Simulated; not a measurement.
# Al2O3 (R-3c): H_i (8-fold void), q = +1, part 2 of 2

One charge state (+1) of a hydrogen interstitial in Al2O3 (R-3c), run in a cell of 80 host atoms with 1 H put in.

Plane-wave PAW DFT, PBEsol; relaxation and single points of a defect supercell at fixed charge in a uniform background.

So far. Step 2 (Geometry, PBEsol): Among the atoms that came to bonding distance: O47–H81 1.02 Å (from 1.93).

## (3) Levels and charges at this geometry

Level of this step: plane-wave PAW DFT, PBEsol; single point of a charged defect supercell on the structure relaxed with PBEsol.

This run also reports how far each state near the gap is spread.

The input, qp1.point/input.yaml:

```yaml
crystal:
  checkpoint: "../qp1.relax.run"
  host: checkpoint
total_charge: 1
basis:
  ecutwfc: 420
  xc_grid: 2
hamiltonian:
  xc: pbesol
kpoints:
  mp_grid: { grid: [1, 1, 1], shift: [0.25, 0.25, 0.25] }
scf:
  occupations: { method: fixed }
  max_iter: 60
output:
  forces: true
  eigenvalues: true
  charged_corrections:
    epsilon: [3.3, 3.3, 3.26]
    static_epsilon: [9.72, 9.72, 11.81]
    defect_position: [0.494839, 0.495925, 0.009237]
  eigenstates: { localisation: true }
  populations: true
  band_densities: [{ bands: [v1, v1] }, { bands: [c1, c1] }]
  write_density: true
  write_potential: true
  volumetric_format: npy
checkpoint:
  read: "../qp1.relax.run"
  write: "../qp1.point.run"
  compress: false
  write_wavefunctions: false
  write_every: 100000
```

Command:

```bash
$ dft run input.yaml --threads 2 --pin off --max-ram 3768MiB --backend cpu --events-out ev --progress --plain --runs-dir out
```

Numbers of over 12 decimals in the logs are rounded to 6 here.

Log:

```text
[...]
crystal.checkpoint: the structure is that of <dir>, a `relax` run, at its step 12: its result, under pbesol at a charge of 1 e; 81 atoms read, 0 with a starting moment; crystal.structure_sha256 for this input is
[...]
Crystal: 81 atoms, lattice volume = 684.980 Å³
Basis set: ecut = 420 eV, 13367 PW (Γ), exchange–correlation on 144×144×144 points (8 copies of the dense FFT grid, shifted against one another)
Bands: 273, of which v1, the nominal top of the filled ones, is band 192 counted from 1 (191 counted from 0)
Symmetry: 1 space group operations
[...]
k-points: 1
[...]
SCF iter   1: F=—  HF=-43855.272640 eV  |F-HF|=—  |Δ(HF+E_count)|=         —  Δρ=1.54e-6  dr2=1.71e-8  ethr=1.40e-11  ⟨swp⟩=3.0  Hψ=640  notcnv=0
[...]
SCF iter   2: F=-43855.272640 eV  HF=-43855.272640 eV  |F-HF|=1.16e-9  |Δ(HF+E_count)|=  3.86e-10  Δρ=9.26e-7  dr2=7.11e-9  ethr=4.45e-12  ⟨swp⟩=7.0  Hψ=1216  notcnv=0
SCF 1 converged in 2 iterations: F = -43855.272640 eV  dr2 = 7.11e-9
[...]
SCF converged after 2 iterations
Free energy (F): -43855.272640 eV
[...]
Internal energy: -43855.272640 eV  (E = F + TS)
E sigma→0 (E₀):  -43855.272640 eV
Fermi energy:    7.528223 eV
[...]
--- Forces (eV/Å), atoms counted from 1 ---
  atom   1  Al    -0.00259440    -0.00089737    -0.00060770
  atom   2  Al    -0.00385874    -0.00016644     0.00920025
  [... 7 atoms left out ...]
  atom  10  O     -0.00341709     0.00346522    -0.00132728
  [... 1 atom left out ...]
  atom  12  Al     0.00278021    -0.00234428    -0.00481466
  [... 11 atoms left out ...]
  atom  24  Al     0.00100651    -0.00779129     0.00199846
  [... 3 atoms left out ...]
  atom  28  O     -0.00050300     0.00325898    -0.00014151
  [... 7 atoms left out ...]
  atom  36  O     -0.00162329     0.00028217     0.00391267
  [... 10 atoms left out ...]
  atom  47  O      0.00658433     0.00757908     0.00005938
  [... 11 atoms left out ...]
  atom  59  O      0.00419806     0.00053575     0.00437649
  [... 3 atoms left out ...]
  atom  63  Al     0.00185111    -0.00989831     0.00494952
  [... 11 atoms left out ...]
  atom  75  O     -0.00199760     0.00165165     0.00086181
  [... 5 atoms left out ...]
  atom  81  H     -0.00112972    -0.00270355    -0.00573110
  max |Σ_I F_I| component: 5.30e-6 eV/Å
[...]
F Makov-Payne    = n/a  (the rows are of the electrons' constant alone; dft place-levels tells what screens the charge)
[...]
--- Band table (eV) ---
[...]
--- Löwdin populations: 81 sites ---
  site symbol       q [e]
     0     Al      1.7151
     1     Al      1.7111
  [... 7 atoms left out ...]
     9      O      6.7624
  [... 1 atom left out ...]
    11     Al      1.7457
  [... 11 atoms left out ...]
    23     Al      1.7356
  [... 3 atoms left out ...]
    27      O      6.7757
  [... 7 atoms left out ...]
    35      O      6.7750
  [... 10 atoms left out ...]
    46      O      6.6400
  [... 11 atoms left out ...]
    58      O      6.7796
  [... 3 atoms left out ...]
    62     Al      1.7367
  [... 11 atoms left out ...]
    74      O      6.7783
  [... 5 atoms left out ...]
    80      H      0.6248
  spilling = 0.008020 (of n_electrons = 384.000000)
--- Band densities, each state counted as filled ---
  window                                       electrons  max residual (eV)  cut levels
  bands: [v1, v1]                               2.000000             1.2e-9           0
  bands: [c1, c1]                               2.000000             2.6e-5           0
```

Wall time 16 s (2 threads of Arm Neoverse V2, shared host); peak memory 1.2 GiB; 32 s of CPU time.

From eigenstates.tsv, first k-point; energies on the run's zero. The participation number counts the atoms that a state is spread over, of 81; bands count from 0.

```csv
spin,band,energy (eV),occupation,participation,largest share on,share
both,186,7.313,2.00,39.2,O5,0.06
both,187,7.327,2.00,33.4,O38,0.07
both,188,7.344,2.00,42.4,O19,0.05
both,189,7.363,2.00,37.3,O60,0.06
both,190,7.516,2.00,48.9,O58,0.03
both,191,7.528,2.00,49.2,O56,0.03
both,192,13.826,0.00,78.7,H81,0.02
both,193,15.294,0.00,72.2,H81,0.04
both,194,16.044,0.00,18.0,H81,0.19
both,195,16.390,0.00,67.9,Al1,0.03
both,196,16.500,0.00,69.3,Al1,0.03
```

Under PBEsol at one point at (¼, ¼, ¼), the highest filled state is spread over 49 of 81 atoms, and the lowest empty one, 6.30 eV above it, is spread over 79 of 81 atoms.

Valence electrons by atom (Löwdin), nearest atoms first, with the excess over far atoms of the same element, which can also hold differences between inequivalent host sites (the log counts sites from 0):

| atom | distance from the centre (Å) | electrons | excess |
| --- | --- | --- | --- |
| H81 | 0.93 | 0.625 | - |
| O47 | 1.76 | 6.640 | -0.136 |
| O10 | 1.85 | 6.762 | -0.013 |
| Al12 | 1.97 | 1.746 | 0.021 |
| O28 | 1.98 | 6.776 | 0.000 |
| O59 | 1.99 | 6.780 | 0.004 |
| O36 | 2.05 | 6.775 | -0.001 |
| Al63 | 2.06 | 1.737 | 0.012 |

Smooth density of the highest filled band in the bc plane at fractional x = 0.495, through the centre, with atoms of O and H within 0.45 Å of it.

Ten steps, logarithmic in the rise over the least value, from '_' (0.00 × 1e-2 Å⁻³) to '@' (8.88 × 1e-2 Å⁻³), each cell a mean:
```
________::::..______________________..--::..______________
________..::::..______________________..::..______________
______________________________....________________________
__::--::________..::::..______..----::________::::::______
__::++**==..____::++**++::______==****::____..--****--..__
__..**@@@@++..__::++@@@@**..____==%%@@##::__..--##@@%%--__
____--##%%**--____::##@@##--____::++%%##==..__..++@@@@++..
____..::====::______..----..______::--==--..____..--++--..
________....__________________________....____________..__
________________....______________________________________
________________..::..________________________....________
________..________::::..____________....______......______
________......______....____________..::::..______________
__________....________________________..::..______________
......________________________......______________________
..::----..____________________..----::________::--::..____
__..++**==..______::--::..______--**++::____..--****==..__
__..++%%%%==..____--****==..____--##@@**..____--##@@%%==__
____--**%%**::____..++%%##--____::++%%##==..____==%%%%++..
____..::====::______..--==::______::--==--..______..::::__
________....________________________......________________
__________________________________________________________
________________......________________________....________
______......______....____________..::::______....________
```
Columns run along b (10.3 Å), rows up along c (10.3 Å). Atoms in or near the plane, at fractional coordinates: O at (0.13, 0.28), O at (0.13, 0.77), O at (0.63, 0.28), O at (0.63, 0.78), O at (0.38, 0.20), O at (0.38, 0.72), O at (0.88, 0.22), O at (0.88, 0.72), H at (0.43, 0.12).

Smooth density of the lowest empty band in the bc plane at fractional x = 0.495, through the centre, with atoms of O and H within 0.45 Å of it.

Values in units of 1e-2 Å⁻³, 13 rows by 16 columns, each cell a mean:
```
0.4 0.3 0.2 0.1 0.2 0.2 0.4 1.0 0.8 0.5 0.2 0.1 0.2 0.3 0.3 0.5
0.2 0.1 0.2 0.2 0.2 0.2 0.3 0.4 0.2 0.1 0.2 0.2 0.2 0.3 0.3 0.4
0.1 1.1 0.9 0.1 0.1 0.2 0.2 0.2 0.1 1.5 1.1 0.1 0.1 0.2 0.3 0.2
0.2 0.4 1.0 0.1 0.1 0.5 1.4 0.2 0.2 0.3 0.7 0.1 0.2 0.5 1.6 0.3
0.3 0.3 0.2 0.1 0.2 0.2 0.2 0.1 0.2 0.3 0.2 0.2 0.2 0.2 0.2 0.1
0.5 0.4 0.2 0.2 0.2 0.2 0.3 0.3 0.4 0.3 0.2 0.3 0.2 0.2 0.3 0.3
0.5 0.4 0.2 0.1 0.2 0.2 0.3 0.5 0.4 0.3 0.1 0.1 0.2 0.2 0.4 0.5
0.3 0.2 0.2 0.2 0.5 0.7 0.5 0.5 0.3 0.2 0.2 0.1 0.2 0.3 0.3 0.5
0.1 0.5 0.3 0.4 0.4 0.5 0.9 0.7 0.1 0.6 0.2 0.2 0.1 0.1 0.2 0.3
0.2 1.0 1.9 0.2 0.2 0.7 1.5 0.4 0.2 1.5 1.5 0.1 0.2 0.6 1.1 0.2
0.3 0.2 0.2 0.1 0.3 0.6 4.0 1.1 0.3 0.2 0.2 0.1 0.2 0.2 0.8 0.2
0.4 0.3 0.3 0.2 0.2 0.5 1.0 1.0 0.7 0.5 0.2 0.2 0.2 0.2 0.1 0.1
0.4 0.4 0.2 0.2 0.1 0.2 0.8 1.6 1.3 0.7 0.2 0.1 0.2 0.2 0.3 0.4
```
Columns run along b (10.3 Å), rows up along c (10.3 Å). Atoms in or near the plane, at fractional coordinates: O at (0.13, 0.28), O at (0.13, 0.77), O at (0.63, 0.28), O at (0.63, 0.78), O at (0.38, 0.20), O at (0.38, 0.72), O at (0.88, 0.22), O at (0.88, 0.72), H at (0.43, 0.12).

Valence density in the bc plane at fractional x = 0.495, through the centre, with atoms of O and H within 0.45 Å of it. It is the smooth field of the valence electrons, not physical close to the nuclei.

Ten even steps from '0' (0.0 e/Å³) to '9' (6.2 e/Å³), each cell a mean:
```
00000000000000000000000000000
00000000000000000000000000000
00000000000000000000000000000
01210000000000012210000000000
02563000012100014751000122100
01498300026630002795100147510
00146310014862000254100027841
00001100001342000011000002431
00000000000001000000000000010
00000000000000000000000000000
00000000000000000000000000000
00000000000000000000000000000
00000000000000000000000000000
00000000000000000000000000000
00000000000000000000000000000
01210000000000012210000000000
02573000001000014751000122100
01498300013410002795100147510
00135310014862000254100027841
00001100001453000011100002331
00000000000132000000000000000
00000000000011000000000000000
00000000000000000000000000000
00000000000000000000000000000
```
Columns run along b (10.3 Å), rows up along c (10.3 Å). Atoms in or near the plane, at fractional coordinates: O at (0.13, 0.28), O at (0.13, 0.77), O at (0.63, 0.28), O at (0.63, 0.78), O at (0.38, 0.20), O at (0.38, 0.72), O at (0.88, 0.22), O at (0.88, 0.72), H at (0.43, 0.12).

## (4) A run that was set up wrongly

The same state is set up once more, with less care.

The cell differs from the one that the last finished run ended in (a 10.280 → 8.224 Å, b 10.280 → 8.224 Å, c 10.280 → 8.224 Å).

The input, qp1.try2/input.yaml:

```yaml
crystal:
  lattice:
    - [3.81909394, 2.20495491, 6.94123045]
    - [-3.81909394, 2.20495491, 6.94123045]
    - [0.0, -4.40990983, 6.94123045]
  atoms:
    - { symbol: Al, position: [0.31101196, 0.31564006, 0.33733859] }
    - { symbol: Al, position: [0.41944623, 0.43281679, 0.42952213] }
[... 7 atom lines left out ...]
    - { symbol: O, position: [0.28903603, 0.46800471, 0.12544666] }
[... 1 atom line left out ...]
    - { symbol: Al, position: [0.42646179, 0.42590579, 0.92052914] }
[... 11 atom lines left out ...]
    - { symbol: Al, position: [0.17645189, 0.67880137, 0.17502355] }
[... 3 atom lines left out ...]
    - { symbol: O, position: [0.37767172, 0.72204366, 0.02704119] }
[... 2 atom lines left out ...]
    - { symbol: Al, position: [0.32496718, 0.82430811, 0.82237315] }
[... 4 atom lines left out ...]
    - { symbol: O, position: [0.4718419, 0.6254176, 0.77728839] }
[... 7 atom lines left out ...]
    - { symbol: Al, position: [0.68366559, 0.16718063, 0.17118941] }
[... 2 atom lines left out ...]
    - { symbol: O, position: [0.53363141, 0.38351144, 0.19921673] }
[... 11 atom lines left out ...]
    - { symbol: O, position: [0.62508345, 0.27867876, 0.96989774] }
[... 3 atom lines left out ...]
    - { symbol: Al, position: [0.58210338, 0.58952512, 0.06417695] }
[... 11 atom lines left out ...]
    - { symbol: O, position: [0.72253967, 0.53156942, 0.87258047] }
[... 5 atom lines left out ...]
    - { symbol: H, position: [0.46885538, 0.43327754, 0.1245393] }
  host:
    repeats: [2, 2, 2]
    atoms:
      - { symbol: Al, position: [0.64792089, 0.64792089, 0.64792089] }
      - { symbol: Al, position: [0.85207911, 0.85207911, 0.85207911] }
      # ... 8 more atoms of the perfect host
total_charge: 1
basis:
  ecutwfc: 420
  xc_grid: 2
hamiltonian:
  xc: pbesol
kpoints:
  mp_grid: { grid: [1, 1, 1], shift: [0.25, 0.25, 0.25] }
scf:
  occupations: { method: fixed }
  max_iter: 50
output:
  forces: true
  eigenvalues: true
  charged_corrections:
    epsilon: [3.3, 3.3, 3.26]
    static_epsilon: [9.72, 9.72, 11.81]
    defect_position: [0.494839, 0.495925, 0.009237]
```

Log:

```text
[...]
Crystal: 81 atoms, lattice volume = 350.710 Å³
Basis set: ecut = 420 eV, 6887 PW (Γ), exchange–correlation on 120×120×120 points (8 copies of the dense FFT grid, shifted against one another)
Bands: 273, of which v1, the nominal top of the filled ones, is band 192 counted from 1 (191 counted from 0)
Symmetry: 1 space group operations
[...]
k-points: 1
[...]
SCF iter   1: F=—  HF=-43504.787822 eV  |F-HF|=—  |Δ(HF+E_count)|=         —  Δρ=6.27e-2  dr2=7.80e0  ethr=1.77e-3  ⟨swp⟩=48.0  Hψ=1291  notcnv=0  defer=80
[...]
SCF iter   3: F=—  HF=-43501.346176 eV  |F-HF|=—  |Δ(HF+E_count)|=   3.79e-1  Δρ=6.04e-3  dr2=9.33e-2  ethr=2.19e-4  ⟨swp⟩=6.0  Hψ=400  notcnv=0  defer=28
automatic band count: iteration 3 solves 222 bands in place of 273: the levels show a gap, and the empty bands left out lie too high to hold charge; the band table lists the bands solved (type scf.n_extra_bands for more)
SCF iter   4: F=—  HF=-43501.304505 eV  |F-HF|=—  |Δ(HF+E_count)|=   4.17e-2  Δρ=1.17e-3  dr2=1.97e-3  ethr=2.43e-5  ⟨swp⟩=6.0  Hψ=348  notcnv=0  defer=28
[...]
SCF iter   8: F=-43501.303230 eV  HF=-43501.303230 eV  |F-HF|=1.74e-8  |Δ(HF+E_count)|=   9.48e-8  Δρ=3.01e-6  dr2=2.45e-8  ethr=2.60e-11  ⟨swp⟩=52.0  Hψ=2740  notcnv=0
SCF 1 converged in 8 iterations: F = -43501.303230 eV  dr2 = 2.45e-8
[...]
SCF converged after 8 iterations
Free energy (F): -43501.303230 eV
[...]
Internal energy: -43501.303230 eV  (E = F + TS)
E sigma→0 (E₀):  -43501.303230 eV
Fermi energy:    19.520882 eV
[...]
--- Forces (eV/Å), atoms counted from 1 ---
  atom   1  Al     0.59882718     4.57380385     2.87798253
  atom   2  Al     2.27397179     2.82413716    -3.67719445
  [... 7 atoms left out ...]
  atom  10  O     -0.73931955     0.93040902    -2.45760578
  [... 1 atom left out ...]
  atom  12  Al    -0.29226803    -0.67970206     0.16467003
  [... 11 atoms left out ...]
  atom  24  Al     0.67481735    -0.18493473    -0.94682940
  [... 3 atoms left out ...]
  atom  28  O      0.88656448    -1.45995556    -0.26033313
  [... 7 atoms left out ...]
  atom  36  O     -0.63166711    -1.64156310     0.29071804
  [... 10 atoms left out ...]
  atom  47  O      6.25570849    -6.47870255    10.73617656
  [... 11 atoms left out ...]
  atom  59  O     -0.99049088     1.53025528    -0.30688791
  [... 3 atoms left out ...]
  atom  63  Al     0.82359151    -3.09980713    -1.97721095
  [... 11 atoms left out ...]
  atom  75  O     -1.03525592    -0.26648534    -0.75703285
  [... 5 atoms left out ...]
  atom  81  H     -6.52212396     5.60217130    -9.22534205
  max |Σ_I F_I| component: 2.95e-5 eV/Å
[...]
--- Band table (eV) ---
[...]
```

The job ended after 17 s (2 threads; peak memory 0.81 GiB; 34 s of CPU time).

The run finished. A setting was moved off its sound value on purpose, so it serves as a test and not as the result.

The fault put into the input: a lattice far too small.

What was changed: crystal.lattice.

From the caveats of place-levels on the PBEsol run of this state at one point at (¼, ¼, ¼), each cut to its opening words:

- charge +1: how wide its charge is, is not read beside other atoms or cores, and a band state would take no correction
- charge +1: its displacements don't fall off away from the defect: farther atoms stand 0.019 Å off the host's places

## (5) Results

```json
{
 "charge": "+1",
 "total moment": "none, the run has no spin polarisation",
 "energy gained in the first finished relaxation of this state as set up": "7.08 eV, from the start as set up",
 "largest displacement from the places given at the start": "0.93 Å",
 "neighbours of H81": "O 1.02, O 1.67, Al 2.02, Al 2.12, O 2.17, O 2.28, Al 2.33 Å",
 "correction by place-levels, image charge and alignment (PBEsol)": "0.24 eV",
 "highest filled state at the first k-point": "spread over 49 of 81 atoms",
 "lowest empty state at the first k-point": "6.30 eV above it, spread over 79 of 81 atoms"
}
```

In words: At charge +1 the cell relaxes by 7.08 eV from its start (a figure that depends in part on that start) in its first finished relaxation; after the last one (PBEsol) atoms stand up to 0.93 Å from the places given at the start; at the first k-point the highest filled state is spread over 49 of 81 atoms and the lowest empty one lies 6.30 eV above it. place-levels (PBEsol) holds charge +1 at 0 μB, and puts (+1/0) at 4.79 eV (no change of the lowest state) above the valence top, with a gap of 6.03 eV. The energy fell by 7.081 eV from the randomly displaced start; against the sites as typed, H81 ends farthest off, by 0.93 Å, once the mean shift is taken out. H81 ends 0.93 Å from where it was put, so the defect's name tells the start alone. What this leaves open: one k-point off the zone centre stands for the whole zone; PBEsol makes the gap too small and tends to spread out bound carriers.

[Logs are printed without paths, hosts, clocks, repeated set-up lines and the standing remarks that a program may print on its own settings, such as how far it seeks lower states.]

[Hosts, paths, dates, database ids (printed as entryN), source tags and the programs' standing remarks are cut or masked in the printed files.]

[A defect's name tells the site on which it was built; relaxed atoms can leave that site.]

[For some hosts the program warned that the k-mesh of the response run may be too coarse for force constants and the static dielectric constant; such warnings are not shown here.]
